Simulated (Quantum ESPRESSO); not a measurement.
# Energy-loss spectra of NaH at finite momentum, part 2 of 2

What would EELS show for NaH at finite q?

Quantum ESPRESSO 7.5; DFT, PBE, plane waves with norm-conserving potentials (PseudoDojo), scalar-relativistic, Liouville-Lanczos linear response at finite momentum transfer.

So far. Step 2 (Ground state): There is a gap, 3.72 eV on this mesh (points off the mesh can give less).

## Step 4: Loss function, TDDFT (continued)

|q| = 0.30 Å⁻¹. The momentum lies along (1.00, 0.00, 0.00); sum at mesh points, not converged in k. Loss function −Im 1/ε(q,E), q = 0.30 Å⁻¹ against energy loss; read off at these points:

```tsv
energy loss (eV)	loss function −Im 1/ε(q,E), q = 0.30 Å⁻¹
0.0	0
2.0	0.00666
4.0	0.0181
6.0	0.0599
8.0	0.762
10.0	1.17
11.5	1.34
12.0	1.32
14.0	0.810
16.0	0.375
18.0	0.188
20.0	0.109
22.0	0.0731
24.0	0.0576
26.0	0.0544
28.0	0.0606
30.0	0.0718
32.0	0.0809
34.0	0.0864
36.0	0.0922
38.0	0.102
40.0	0.118
```

The loss function −Im 1/ε(q,E), q = 0.30 Å⁻¹ has its highest peak at 11.5 eV.

## Step 5: Loss function, RPA

The inverse dielectric function at finite momentum is what electrons and inelastic X-rays measure.

Contents of eels.in:

```
&lr_input
  prefix = 'x'
  outdir = './tmp'
  restart = .false.
/
&lr_control
  calculator = 'lanczos'
  itermax = 300
  q1 = 0.16476
  q2 = 0.0
  q3 = 0.0
  approximation = 'RPA_with_CLFE'
  pseudo_hermitian = .true.
/
```

Contents of spectrum.in:

```
&lr_input
  prefix = 'x'
  outdir = './tmp'
  eels = .true.
  itermax0 = 300
  itermax = 20000
  extrapolation = 'osc'
  epsil = 0.02205
  units = 1
  start = 0.0
  end = 40
  increment = 0.08
/
```

Command:

```sh
mpirun -n 4 turbo_eels.x -nk 4 -in eels.in
turbo_spectrum.x -in spectrum.in
```

The log of the run:

```text
[banner, memory and clock lines left out]

     IMPORTANT: XC functional enforced from input :
     Exchange-correlation= PBE
                           (   1   4   3   4   0   0   0)
     Any further DFT definition will be discarded

     G-vector sticks info

     I. Timrov, N. Vast, R. Gebauer, and S. Baroni,
     Electron energy loss and inelastic x-ray scattering cross sections
     from time-dependent density-functional perturbation theory
     Phys. Rev. B 88, 064301 (2013); ibid. 91, 139901 (2015).

     I. Timrov, N. Vast, R. Gebauer, and S. Baroni,
[...]
gamma(00000299)= 46.337382
     z1=       1  0.000000000000000E+00  0.000000000000000E+00

     Lanczos iteration:    300
     alpha(00000300)=  0.000000
     beta (00000300)= 46.746141
     gamma(00000300)= 46.746141
     z1=       1 -0.535888341355463E-02 -0.266456591378810E-13
     End of Lanczos iterations

     Finished linear response calculation...

                                        0.00s GPU  (     150 calls)
                                        0.00s GPU  (    3750 calls)

     US routines

     EELS routines
                                        0.00s GPU  (     150 calls)

Note: The following floating-point exceptions are signalling: IEEE_UNDERFLOW_FLAG
```

Wall time 92 s (4 MPI ranks of Arm Neoverse V1, shared host); peak memory 0.12 GiB; 6.1 min of CPU time.

Numbers from this step:

```
f-sum rule violated by                                    : 78.91 %
centre of weight of the strongest loss peak in the window : 11.31 eV
```

|q| = 0.30 Å⁻¹. The momentum lies along (1.00, 0.00, 0.00); sum at mesh points, not converged in k. Table of loss function −Im 1/ε(q,E), q = 0.30 Å⁻¹ by energy loss; read off at these points:

```tsv
energy loss (eV)	loss function −Im 1/ε(q,E), q = 0.30 Å⁻¹
0.0	0
2.0	0.00618
4.0	0.0170
6.0	0.0596
8.0	0.673
10.0	1.04
11.5	1.17
12.0	1.15
14.0	0.790
16.0	0.418
18.0	0.226
20.0	0.137
22.0	0.0941
24.0	0.0744
26.0	0.0680
28.0	0.0697
30.0	0.0741
32.0	0.0776
34.0	0.0811
36.0	0.0872
38.0	0.0979
40.0	0.113
```

The centre of weight of the strongest loss peak goes from 11.2 to 11.3 eV, at about the same cost.

## Step 6: Outcome

| Item | Value |
| --- | --- |
| centre of weight of the strongest loss peak in the window (loss function, TDDFT, q = 0.30 per Å) | 11.2 eV |
| centre of weight of the strongest loss peak in the window (loss function, RPA, q = 0.30 per Å) | 11.3 eV |

What this shows: The centre of weight of the loss peak moves in “loss function, RPA” (+1 %). At q = 0.30 Å⁻¹ the loss function has distinct maxima near 11.5 eV. Heights and fine structure depend on the k-mesh and the broadening typed, and on the length of the Lanczos chain. The window ends at 40 eV, and stronger loss can lie above it. Excitons are missing, and the PBE gap shifts the onset of loss.

[Machine, clock, banner and «Message from routine» lines are left out of the logs.]

[Logs are printed without paths, hosts, clocks, repeated set-up lines and the standing remarks that a program may print on its own settings, such as how far it seeks lower states.]

[Hosts, paths, dates, database ids (printed as entryN), source tags and the programs' standing remarks are cut or masked in the printed files.]
